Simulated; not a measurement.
# Preparing Ga2O3 (R-3c) as a host crystal, part 3 of 3

Aim: the runs on the perfect crystal Ga2O3 (R-3c) that a defect calculation needs first.

Plane-wave PAW DFT, PBEsol; relaxation of the host's cell and atoms; PAW set soft_1 (the session's first sound run).

So far. Step 3 (Dielectric tensors of the host): The principal values of the electronic dielectric tensor are 4.34, 4.48 and 4.48. The principal values of the static dielectric tensor are 13.08, 13.08 and 18.82.

## (5) Defect free supercell relaxed from displaced atoms

This step: plane-wave PAW DFT, PBEsol; relaxation of the defect-free supercell from random displacements, a test of the host's stability; PAW set soft_1.

The input, pristine.rattled/input.yaml:

```yaml
crystal:
  lattice:
    - [5.0010326721, 2.8873475928, 8.9658270437]
    - [-5.0010326721, 2.8873475928, 8.9658270437]
    - [0.0, -5.7746950856, 8.9658270759]
  atoms:
    - { symbol: Ga, position: [0.4278623356, 0.4278623356, 0.4278623356] }
    - { symbol: Ga, position: [0.3221376644, 0.3221376644, 0.3221376644] }
    - { symbol: Ga, position: [0.0721376644, 0.0721376644, 0.0721376644] }
    - { symbol: Ga, position: [0.1778623356, 0.1778623356, 0.1778623356] }
    - { symbol: O, position: [0.375, 0.2236078, 0.0263922] }
    - { symbol: O, position: [0.2236078, 0.0263922, 0.375] }
    - { symbol: O, position: [0.0263922, 0.375, 0.2236078] }
    - { symbol: O, position: [0.125, 0.2763922, 0.4736078] }
    - { symbol: O, position: [0.4736078, 0.125, 0.2763922] }
    - { symbol: O, position: [0.2763922, 0.4736078, 0.125] }
    - { symbol: Ga, position: [0.4278623356, 0.4278623356, 0.9278623356] }
    - { symbol: Ga, position: [0.3221376644, 0.3221376644, 0.8221376644] }
    - { symbol: Ga, position: [0.0721376644, 0.0721376644, 0.5721376644] }
    - { symbol: Ga, position: [0.1778623356, 0.1778623356, 0.6778623356] }
    - { symbol: O, position: [0.375, 0.2236078, 0.5263922] }
    - { symbol: O, position: [0.2236078, 0.0263922, 0.875] }
    - { symbol: O, position: [0.0263922, 0.375, 0.7236078] }
    - { symbol: O, position: [0.125, 0.2763922, 0.9736078] }
    - { symbol: O, position: [0.4736078, 0.125, 0.7763922] }
    - { symbol: O, position: [0.2763922, 0.4736078, 0.625] }
    - { symbol: Ga, position: [0.4278623356, 0.9278623356, 0.4278623356] }
    - { symbol: Ga, position: [0.3221376644, 0.8221376644, 0.3221376644] }
    - { symbol: Ga, position: [0.0721376644, 0.5721376644, 0.0721376644] }
    - { symbol: Ga, position: [0.1778623356, 0.6778623356, 0.1778623356] }
    - { symbol: O, position: [0.375, 0.7236078, 0.0263922] }
    - { symbol: O, position: [0.2236078, 0.5263922, 0.375] }
    - { symbol: O, position: [0.0263922, 0.875, 0.2236078] }
    - { symbol: O, position: [0.125, 0.7763922, 0.4736078] }
    - { symbol: O, position: [0.4736078, 0.625, 0.2763922] }
    - { symbol: O, position: [0.2763922, 0.9736078, 0.125] }
    - { symbol: Ga, position: [0.4278623356, 0.9278623356, 0.9278623356] }
    - { symbol: Ga, position: [0.3221376644, 0.8221376644, 0.8221376644] }
    - { symbol: Ga, position: [0.0721376644, 0.5721376644, 0.5721376644] }
    - { symbol: Ga, position: [0.1778623356, 0.6778623356, 0.6778623356] }
    - { symbol: O, position: [0.375, 0.7236078, 0.5263922] }
    - { symbol: O, position: [0.2236078, 0.5263922, 0.875] }
    - { symbol: O, position: [0.0263922, 0.875, 0.7236078] }
    - { symbol: O, position: [0.125, 0.7763922, 0.9736078] }
    - { symbol: O, position: [0.4736078, 0.625, 0.7763922] }
    - { symbol: O, position: [0.2763922, 0.9736078, 0.625] }
    - { symbol: Ga, position: [0.9278623356, 0.4278623356, 0.4278623356] }
    - { symbol: Ga, position: [0.8221376644, 0.3221376644, 0.3221376644] }
    - { symbol: Ga, position: [0.5721376644, 0.0721376644, 0.0721376644] }
    - { symbol: Ga, position: [0.6778623356, 0.1778623356, 0.1778623356] }
    - { symbol: O, position: [0.875, 0.2236078, 0.0263922] }
    - { symbol: O, position: [0.7236078, 0.0263922, 0.375] }
    - { symbol: O, position: [0.5263922, 0.375, 0.2236078] }
    - { symbol: O, position: [0.625, 0.2763922, 0.4736078] }
    - { symbol: O, position: [0.9736078, 0.125, 0.2763922] }
    - { symbol: O, position: [0.7763922, 0.4736078, 0.125] }
    - { symbol: Ga, position: [0.9278623356, 0.4278623356, 0.9278623356] }
    - { symbol: Ga, position: [0.8221376644, 0.3221376644, 0.8221376644] }
    - { symbol: Ga, position: [0.5721376644, 0.0721376644, 0.5721376644] }
    - { symbol: Ga, position: [0.6778623356, 0.1778623356, 0.6778623356] }
    - { symbol: O, position: [0.875, 0.2236078, 0.5263922] }
    - { symbol: O, position: [0.7236078, 0.0263922, 0.875] }
    - { symbol: O, position: [0.5263922, 0.375, 0.7236078] }
    - { symbol: O, position: [0.625, 0.2763922, 0.9736078] }
    - { symbol: O, position: [0.9736078, 0.125, 0.7763922] }
    - { symbol: O, position: [0.7763922, 0.4736078, 0.625] }
    - { symbol: Ga, position: [0.9278623356, 0.9278623356, 0.4278623356] }
    - { symbol: Ga, position: [0.8221376644, 0.8221376644, 0.3221376644] }
    - { symbol: Ga, position: [0.5721376644, 0.5721376644, 0.0721376644] }
    - { symbol: Ga, position: [0.6778623356, 0.6778623356, 0.1778623356] }
    - { symbol: O, position: [0.875, 0.7236078, 0.0263922] }
    - { symbol: O, position: [0.7236078, 0.5263922, 0.375] }
    - { symbol: O, position: [0.5263922, 0.875, 0.2236078] }
    - { symbol: O, position: [0.625, 0.7763922, 0.4736078] }
    - { symbol: O, position: [0.9736078, 0.625, 0.2763922] }
    - { symbol: O, position: [0.7763922, 0.9736078, 0.125] }
    - { symbol: Ga, position: [0.9278623356, 0.9278623356, 0.9278623356] }
    - { symbol: Ga, position: [0.8221376644, 0.8221376644, 0.8221376644] }
    - { symbol: Ga, position: [0.5721376644, 0.5721376644, 0.5721376644] }
    - { symbol: Ga, position: [0.6778623356, 0.6778623356, 0.6778623356] }
    - { symbol: O, position: [0.875, 0.7236078, 0.5263922] }
    - { symbol: O, position: [0.7236078, 0.5263922, 0.875] }
    - { symbol: O, position: [0.5263922, 0.875, 0.7236078] }
    - { symbol: O, position: [0.625, 0.7763922, 0.9736078] }
    - { symbol: O, position: [0.9736078, 0.625, 0.7763922] }
    - { symbol: O, position: [0.7763922, 0.9736078, 0.625] }
basis:
  ecutwfc: 420
  xc_grid: 2
hamiltonian:
  xc: pbesol
  pseudopotentials: { kind: paw, paw: { folder: soft_1 }, xc_functional: pbe }
kpoints:
  mp_grid: { grid: [1, 1, 1], shift: [0.25, 0.25, 0.25] }
scf:
  occupations: { method: fermi_dirac, width: 0.01 }
  max_iter: 80
output:
  forces: true
relax:
  f_tol: 0.01
  max_steps: 120
  random_displacement: { amplitude: 0.08, seed: 8223 }
checkpoint:
  write: "../pristine.rattled.run"
  compress: false
  write_wavefunctions: false
  write_every: 100000
```

On the command line:

```bash
dft run input.yaml --threads 4 --pin off --max-ram 15073MiB --backend cpu --events-out ev --progress --plain --runs-dir out
```

Numbers of over 12 decimals in the logs are rounded to 6 here.

The program printed:

```text
[...]
Crystal: 80 atoms, lattice volume = 776.784 Å³
Basis set: ecut = 420 eV, 15215 PW (Γ), exchange–correlation on 144×144×144 points (8 copies of the dense FFT grid, shifted against one another)
Bands: 432, of which v1, the nominal top of the filled ones, is band 352 counted from 1 (351 counted from 0)
Symmetry: 1 space group operations
k-points: 1
[...]
SCF iter   1: F=—  HF=-146746.103858 eV  |F-HF|=—  |Δ(HF+E_count)|=         —  Δρ=1.20e-1  dr2=4.73e1  ethr=3.10e-3  ⟨swp⟩=5.0  Hψ=1379  notcnv=0  defer=17
[...]
SCF iter   9: F=-146729.564509 eV  HF=-146729.564509 eV  |F-HF|=1.51e-7  |Δ(HF+E_count)|=   7.17e-6  Δρ=1.08e-5  dr2=8.46e-7  ethr=3.55e-10  ⟨swp⟩=4.0  Hψ=1414  notcnv=0
SCF 1 converged in 9 iterations: F = -146729.564509 eV  dr2 = 8.46e-7
[...]
relax step   1: F+E_penalty+E_count = -146729.56450919 eV  Δ(F+E_penalty+E_count) = +0.000e0 eV  max|allowed force component| = 2.814e0 eV/Å  Δτ_max = 0.0000 Å  (9 SCF iters, dr2 threshold 2.50e-6 eV, accepted)
[...]
relax step   2: F+E_penalty+E_count = -146732.38421015 eV  Δ(F+E_penalty+E_count) = -2.820e0 eV  max|allowed force component| = 1.281e0 eV/Å  Δτ_max = 0.0756 Å  (6 SCF iters, dr2 threshold 1.00e-4 eV, accepted)
relax step   3: F+E_penalty+E_count = -146733.71703467 eV  Δ(F+E_penalty+E_count) = -1.333e0 eV  max|allowed force component| = 3.394e-2 eV/Å  Δτ_max = 0.0858 Å  (6 SCF iters, dr2 threshold 1.00e-4 eV, accepted)
relax step   4: F+E_penalty+E_count = -146733.71706243 eV  Δ(F+E_penalty+E_count) = -2.776e-5 eV  max|allowed force component| = 3.339e-2 eV/Å  Δτ_max = 0.0000 Å  (5 SCF iters, accepted)
SCF iter   1: F=—  HF=-146733.719618 eV  |F-HF|=—  |Δ(HF+E_count)|=         —  Δρ=8.79e-4  dr2=2.04e-3  ethr=2.56e-6  ⟨swp⟩=4.0  Hψ=870  notcnv=0  defer=75
[...]
SCF iter   6: F=-146733.718140 eV  HF=-146733.718140 eV  |F-HF|=3.95e-8  |Δ(HF+E_count)|=   2.67e-8  Δρ=2.89e-6  dr2=4.95e-8  ethr=1.42e-11  ⟨swp⟩=4.0  Hψ=1299  notcnv=0
SCF 5 converged in 6 iterations: F = -146733.718140 eV  dr2 = 4.95e-8
relax step   5: F+E_penalty+E_count = -146733.71814005 eV  Δ(F+E_penalty+E_count) = -1.078e-3 eV  max|allowed force component| = 9.789e-4 eV/Å  Δτ_max = 0.0039 Å  (6 SCF iters, accepted)
SCF converged after 6 iterations
Free energy (F): -146733.718140 eV
[...]
Internal energy: -146733.718140 eV  (E = F + TS)
E sigma→0 (E₀):  -146733.718140 eV
Fermi energy:    10.443577 eV
[...]
--- Forces (eV/Å), atoms counted from 1 ---
  atom   1  Ga     0.00014079     0.00008749     0.00022311
  atom   2  Ga    -0.00011253     0.00024509    -0.00032421
  atom   3  Ga    -0.00012203    -0.00018132    -0.00022108
  atom   4  Ga    -0.00008929     0.00014726     0.00027030
  atom   5  O      0.00013732     0.00008368     0.00035100
  atom   6  O     -0.00003216    -0.00012115     0.00071246
  atom   7  O      0.00010840    -0.00009679    -0.00010926
  atom   8  O      0.00028910    -0.00059863     0.00013426
  atom   9  O      0.00049356    -0.00000089     0.00000887
  atom  10  O     -0.00039408     0.00018334     0.00003409
  atom  11  Ga     0.00021179     0.00005662     0.00034125
  atom  12  Ga     0.00007364    -0.00001288    -0.00057451
  atom  13  Ga    -0.00035404     0.00008529    -0.00097973
  atom  14  Ga    -0.00034178     0.00037896     0.00002815
  atom  15  O     -0.00038836     0.00031077     0.00021030
  atom  16  O      0.00035059    -0.00009198     0.00035208
  atom  17  O     -0.00011113     0.00004473     0.00006831
  atom  18  O      0.00014755    -0.00064854    -0.00004457
  atom  19  O     -0.00004961     0.00007941     0.00056272
  atom  20  O     -0.00014276    -0.00011132     0.00002054
  atom  21  Ga     0.00010305    -0.00019386    -0.00001688
  atom  22  Ga     0.00020809    -0.00015935    -0.00093854
  atom  23  Ga     0.00058323     0.00012756    -0.00075889
  atom  24  Ga    -0.00001902     0.00029757    -0.00004453
  atom  25  O     -0.00055397    -0.00003528    -0.00002898
  atom  26  O     -0.00013622    -0.00003035     0.00023525
  atom  27  O     -0.00011408     0.00011726    -0.00001541
  atom  28  O      0.00024286     0.00016435     0.00019278
  atom  29  O      0.00052046    -0.00014175    -0.00003334
  atom  30  O      0.00003357    -0.00013095     0.00031206
  atom  31  Ga    -0.00030687     0.00022805     0.00033533
  atom  32  Ga     0.00025053    -0.00027691    -0.00033984
  atom  33  Ga     0.00036980     0.00009679    -0.00063972
  atom  34  Ga    -0.00023271    -0.00036822    -0.00023740
  atom  35  O      0.00000258     0.00029896     0.00018022
  atom  36  O      0.00016663    -0.00003229     0.00009161
  atom  37  O     -0.00013805     0.00004943     0.00013556
  atom  38  O     -0.00026717    -0.00003872     0.00026962
  atom  39  O      0.00025782     0.00005672     0.00056601
  atom  40  O      0.00023722    -0.00045469     0.00049557
[...]
atom  69  O      0.00018247     0.00029318    -0.00019285
  atom  70  O     -0.00038233    -0.00001864     0.00007584
  atom  71  Ga     0.00044879     0.00010324    -0.00035012
  atom  72  Ga     0.00014013     0.00023401    -0.00087958
  atom  73  Ga     0.00009618     0.00006462    -0.00010473
  atom  74  Ga     0.00052185    -0.00001176     0.00005048
  atom  75  O     -0.00020200     0.00005972     0.00006705
  atom  76  O      0.00018287     0.00027585     0.00014901
  atom  77  O     -0.00048861    -0.00050485     0.00052656
  atom  78  O      0.00022127     0.00004013     0.00044968
  atom  79  O     -0.00002242     0.00012936    -0.00009125
  atom  80  O     -0.00016693    -0.00014879     0.00047612
  max |Σ_I F_I| component: 6.36e-5 eV/Å
--- Relaxed structure (5 steps of the walk, 5 accepted, 0 SCFs on fresh bases) ---
  F+E_penalty+E_count = -146733.71814005 eV   max|allowed force component| = 9.789e-4 eV/Å
  atoms:
    - { symbol: Ga, position: [0.427575, 0.428426, 0.427925] }
    - { symbol: Ga, position: [0.321876, 0.322719, 0.322236] }
    - { symbol: Ga, position: [0.071883, 0.072715, 0.072230] }
    - { symbol: Ga, position: [0.177571, 0.178425, 0.177925] }
    - { symbol: O, position: [0.374724, 0.224005, 0.026641] }
    - { symbol: O, position: [0.223158, 0.027134, 0.375072] }
    - { symbol: O, position: [0.026289, 0.375576, 0.223513] }
    - { symbol: O, position: [0.124723, 0.277139, 0.473511] }
    - { symbol: O, position: [0.473159, 0.125576, 0.276641] }
    - { symbol: O, position: [0.276292, 0.474001, 0.125085] }
    - { symbol: Ga, position: [0.427568, 0.428421, 0.927931] }
    - { symbol: Ga, position: [0.321883, 0.322720, 0.822227] }
    - { symbol: Ga, position: [0.071883, 0.072721, 0.572229] }
    - { symbol: Ga, position: [0.177574, 0.178421, 0.677931] }
    - { symbol: O, position: [0.374726, 0.223999, 0.526643] }
    - { symbol: O, position: [0.223156, 0.027130, 0.875077] }
    - { symbol: O, position: [0.026293, 0.375570, 0.723517] }
    - { symbol: O, position: [0.124731, 0.277136, 0.973508] }
    - { symbol: O, position: [0.473156, 0.125564, 0.776640] }
    - { symbol: O, position: [0.276295, 0.474006, 0.625078] }
    - { symbol: Ga, position: [0.427584, 0.928421, 0.427920] }
    - { symbol: Ga, position: [0.321870, 0.822733, 0.322230] }
    - { symbol: Ga, position: [0.071873, 0.572729, 0.072236] }
    - { symbol: Ga, position: [0.177583, 0.678415, 0.177934] }
    - { symbol: O, position: [0.374733, 0.723999, 0.026637] }
    - { symbol: O, position: [0.223162, 0.527131, 0.375085] }
    - { symbol: O, position: [0.026294, 0.875565, 0.223518] }
    - { symbol: O, position: [0.124722, 0.777137, 0.473519] }
    - { symbol: O, position: [0.473155, 0.625582, 0.276640] }
    - { symbol: O, position: [0.276288, 0.974004, 0.125072] }
    - { symbol: Ga, position: [0.427577, 0.928410, 0.927927] }
    - { symbol: Ga, position: [0.321874, 0.822724, 0.822221] }
    - { symbol: Ga, position: [0.071875, 0.572727, 0.572238] }
    - { symbol: Ga, position: [0.177581, 0.678422, 0.677930] }
    - { symbol: O, position: [0.374726, 0.724007, 0.526641] }
    - { symbol: O, position: [0.223159, 0.527136, 0.875083] }
    - { symbol: O, position: [0.026291, 0.875571, 0.723518] }
    - { symbol: O, position: [0.124727, 0.777132, 0.973515] }
    - { symbol: O, position: [0.473152, 0.625571, 0.776637] }
    - { symbol: O, position: [0.276287, 0.974010, 0.625067] }
    - { symbol: Ga, position: [0.927573, 0.428421, 0.427930] }
    - { symbol: Ga, position: [0.821878, 0.322719, 0.322233] }
    - { symbol: Ga, position: [0.571878, 0.072729, 0.072229] }
    - { symbol: Ga, position: [0.677579, 0.178424, 0.177931] }
    - { symbol: O, position: [0.874731, 0.224000, 0.026648] }
    - { symbol: O, position: [0.723161, 0.027135, 0.375080] }
    - { symbol: O, position: [0.526290, 0.375576, 0.223510] }
    - { symbol: O, position: [0.624726, 0.277133, 0.473509] }
    - { symbol: O, position: [0.973163, 0.125567, 0.276647] }
    - { symbol: O, position: [0.776293, 0.474004, 0.125082] }
    - { symbol: Ga, position: [0.927580, 0.428418, 0.927934] }
    - { symbol: Ga, position: [0.821881, 0.322722, 0.822232] }
    - { symbol: Ga, position: [0.571875, 0.072719, 0.572229] }
    - { symbol: Ga, position: [0.677575, 0.178414, 0.677927] }
    - { symbol: O, position: [0.874728, 0.224001, 0.526641] }
    - { symbol: O, position: [0.723157, 0.027139, 0.875078] }
    - { symbol: O, position: [0.526294, 0.375563, 0.723510] }
    - { symbol: O, position: [0.624724, 0.277140, 0.973510] }
    - { symbol: O, position: [0.973157, 0.125573, 0.776647] }
    - { symbol: O, position: [0.776292, 0.474001, 0.625085] }
    - { symbol: Ga, position: [0.927573, 0.928420, 0.427934] }
    - { symbol: Ga, position: [0.821884, 0.822718, 0.322230] }
    - { symbol: Ga, position: [0.571881, 0.572723, 0.072225] }
    - { symbol: Ga, position: [0.677570, 0.678425, 0.177931] }
    - { symbol: O, position: [0.874723, 0.724009, 0.026652] }
    - { symbol: O, position: [0.723156, 0.527135, 0.375084] }
    - { symbol: O, position: [0.526286, 0.875581, 0.223507] }
    - { symbol: O, position: [0.624733, 0.777131, 0.473509] }
    - { symbol: O, position: [0.973163, 0.625569, 0.276650] }
    - { symbol: O, position: [0.776292, 0.974006, 0.125081] }
    - { symbol: Ga, position: [0.927573, 0.928427, 0.927933] }
    - { symbol: Ga, position: [0.821879, 0.822724, 0.822238] }
    - { symbol: Ga, position: [0.571874, 0.572718, 0.572233] }
    - { symbol: Ga, position: [0.677575, 0.678418, 0.677927] }
    - { symbol: O, position: [0.874727, 0.724002, 0.526647] }
    - { symbol: O, position: [0.723160, 0.527132, 0.875080] }
    - { symbol: O, position: [0.526289, 0.875566, 0.723503] }
    - { symbol: O, position: [0.624727, 0.777133, 0.973510] }
    - { symbol: O, position: [0.973162, 0.625570, 0.776651] }
    - { symbol: O, position: [0.776287, 0.973999, 0.625083] }
```

Wall time 89 s (4 threads of Arm Neoverse V1, shared host); peak memory 1.9 GiB.

Step by step:

| step | energy less that of the first step (eV) | largest force component (eV/Å) |
| --- | --- | --- |
| 1 | 0.0000 | 2.8137 |
| 2 | -2.8197 | 1.2812 |
| 3 | -4.1525 | 0.0339 |
| 4 | -4.1526 | 0.0334 |
| 5 | -4.1536 | 0.0010 |

The relaxation ends 52 meV an atom lower than the displaced start, with a largest force component of 9.8e-4 eV/Å.

## (6) Summary of results

```
primitive cell vectors, lengths                                      : 5.332, 5.332, 5.332 Å
electronic dielectric constant                                       : principal values (4.34, 4.48, 4.48)
static dielectric constant                                           : principal values (13.08, 13.08, 18.82)
gap on the k-mesh of the response run (PBEsol)                       : 2.70 eV
supercell relaxed in its symmetry less the displaced and relaxed one : 0.000 eV
```

Step 5: The energy fell by 4.154 eV from the randomly displaced start; the atoms end within 0.005 Å of the sites as typed, once the mean shift is taken out. The displaced cell ends within 0.01 eV of the symmetric one relaxed in its symmetry, so no lower structure shows in this supercell. The k-mesh can miss the band edges, so this gap is an upper bound at this level. All at zero temperature.

[Logs are printed without paths, hosts, clocks, repeated set-up lines and the standing remarks that a program may print on its own settings, such as how far it seeks lower states.]

[Hosts, paths, dates, database ids (printed as entryN), source tags and the programs' standing remarks are cut or masked in the printed files.]

[Runs of the host that timed out are not shown.]

[For some hosts the program warned that the k-mesh of the response run may be too coarse for force constants and the static dielectric constant; such warnings are not always shown.]
